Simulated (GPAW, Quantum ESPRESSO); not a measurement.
Consider Bi2O3 (P-3m1).

```xyz
5
Lattice="3.8535 0.0000 0.0000 -1.9268 3.3372 0.0000 0.0000 0.0000 5.9273" Properties=species:S:1:pos:R:3 pbc="T T T"
Bi    0.0000    2.2248    1.4434
Bi    1.9268    1.1124    4.4839
O     0.0000    0.0000    0.0000
O     0.0000    2.2248    3.7432
O     1.9268    1.1124    2.1841
```

Absorber: atom 3, with 6 Bi at 2.65 Å (octahedral, site symmetry -3m). Method: Quantum ESPRESSO XSpectra, LDA, full core hole (charged cell), 15-atom cell with 6.7 Å between holes, 4×4×4 k points, dipole transitions, Lorentzian half width 0.3 eV up to 4 eV, rising linearly to 2.5 eV at 25 eV (counted from xe0, 0.7 eV below the zero used here), without spin-orbit coupling.

Question: Where do the maxima of the O K edge fall?

Main maxima up to 24 eV above the zero (height): 3.0 eV (3.17) and 14.0 eV (1.17). A K edge sees empty p states on the absorber. The total-energy difference plus the lowest empty eigenvalue puts the zero at 532.61 eV. One term is added: -8.83 eV, since the hole is spin-paired here and a spin-polarised one costs that much less in the free atom (computed apart). The photon energy is then 523.78 eV. The functional and the charged cell's background leave an error in such absolute values: in the free atom LDA prices this hole 4.1 eV below PBE (computed apart), and PBE is itself good to a few eV.

The O K spectrum (energy from the lowest empty level; intensity scaled to a mean of 1 over the first 20 eV; the points at xe0, where the cut of filled states can leave a spike, are interpolated; polarised curves are means over the symmetry-equivalent atoms):

```csv
E (eV),isotropic,ε ⊥ c,ε ∥ c
-2.0,0.05,0.05,0.05
-1.4,0.06,0.06,0.07
-0.8,0.09,0.09,0.10
-0.2,0.15,0.15,0.17
0.4,0.38,0.33,0.47
1.0,0.94,0.86,1.09
1.6,1.47,1.58,1.26
2.2,2.00,2.25,1.50
2.8,3.01,3.17,2.69
3.4,2.74,2.88,2.45
4.0,2.00,1.70,2.61
4.6,1.33,1.10,1.78
5.2,0.75,0.69,0.88
5.8,0.41,0.38,0.48
6.4,0.33,0.30,0.38
7.0,0.35,0.30,0.43
7.6,0.38,0.31,0.51
8.2,0.36,0.31,0.47
8.8,0.36,0.33,0.43
9.4,0.43,0.39,0.50
10.0,0.55,0.49,0.66
10.6,0.68,0.60,0.83
11.2,0.80,0.72,0.96
11.8,0.92,0.84,1.08
12.4,1.03,0.97,1.16
13.0,1.12,1.10,1.15
13.6,1.16,1.22,1.04
14.2,1.16,1.29,0.92
14.8,1.14,1.29,0.83
15.4,1.08,1.24,0.76
16.0,1.01,1.15,0.72
16.6,0.95,1.07,0.70
17.2,0.91,1.00,0.73
17.8,0.89,0.94,0.79
18.4,0.88,0.89,0.85
19.0,0.88,0.86,0.91
19.6,0.88,0.85,0.95
20.2,0.89,0.85,0.96
20.8,0.89,0.86,0.95
21.4,0.88,0.86,0.93
22.0,0.87,0.85,0.92
22.6,0.87,0.84,0.93
23.2,0.87,0.84,0.94
23.8,0.88,0.83,0.96
24.4,0.88,0.83,0.97
25.0,0.86,0.81,0.96
25.6,0.83,0.78,0.91
26.2,0.78,0.75,0.85
26.8,0.73,0.71,0.77
27.4,0.69,0.68,0.72
28.0,0.67,0.67,0.68
28.6,0.66,0.66,0.66
29.2,0.65,0.65,0.66
29.8,0.65,0.64,0.66
30.4,0.65,0.64,0.67
31.0,0.65,0.64,0.67
31.6,0.65,0.65,0.66
```

The crystal has 2 inequivalent O sites and not all are shown here, while a measurement adds them all. The structure is a computed Materials Project entry and may be a hypothetical form.

Measured cost of the runs behind these results (LDA, Bi2O3, cutoff 50 Ry), on shared hosts:

| program | run | atoms | k-mesh | core hole | hardware | wall time |
| --- | --- | --- | --- | --- | --- | --- |
| Quantum ESPRESSO's pw.x | SCF | 5 | 8×8×5 | – | 4 MPI ranks of Arm Neoverse V2 | 25 s |
| Quantum ESPRESSO's pw.x | SCF | 15 | 4×4×4 | FCH | 4 MPI ranks of Arm Neoverse V2 | 2 min |
| Quantum ESPRESSO's xspectra.x | a stored spectrum broadened anew | 15 | 4×4×4 | FCH | 1 thread of Arm Neoverse V2 | 2.2 s |

Each time is that of one step. Some steps read the files of earlier runs, which need not all be listed here.

[Banner, clock and machine lines of the logs are left out without a mark of their own.]

[Logs are printed without paths, hosts, clocks, repeated set-up lines and the standing remarks that a program may print on its own settings, such as how far it seeks lower states.]

[Hosts, paths, dates, database ids (printed as entryN), source tags and the programs' standing remarks are cut or masked in the printed files.]

[Lists of maxima count a maximum above −3 eV only where it reaches 4 % of the highest in the window and stands out from its surroundings by 2 % of it (1.5 % where it reaches 55 %); shoulders and weaker maxima are passed over, and of the rest the first, up to two pre-edge ones and the few strongest are named.]

[This study's Quantum ESPRESSO runs used version 7.5.]
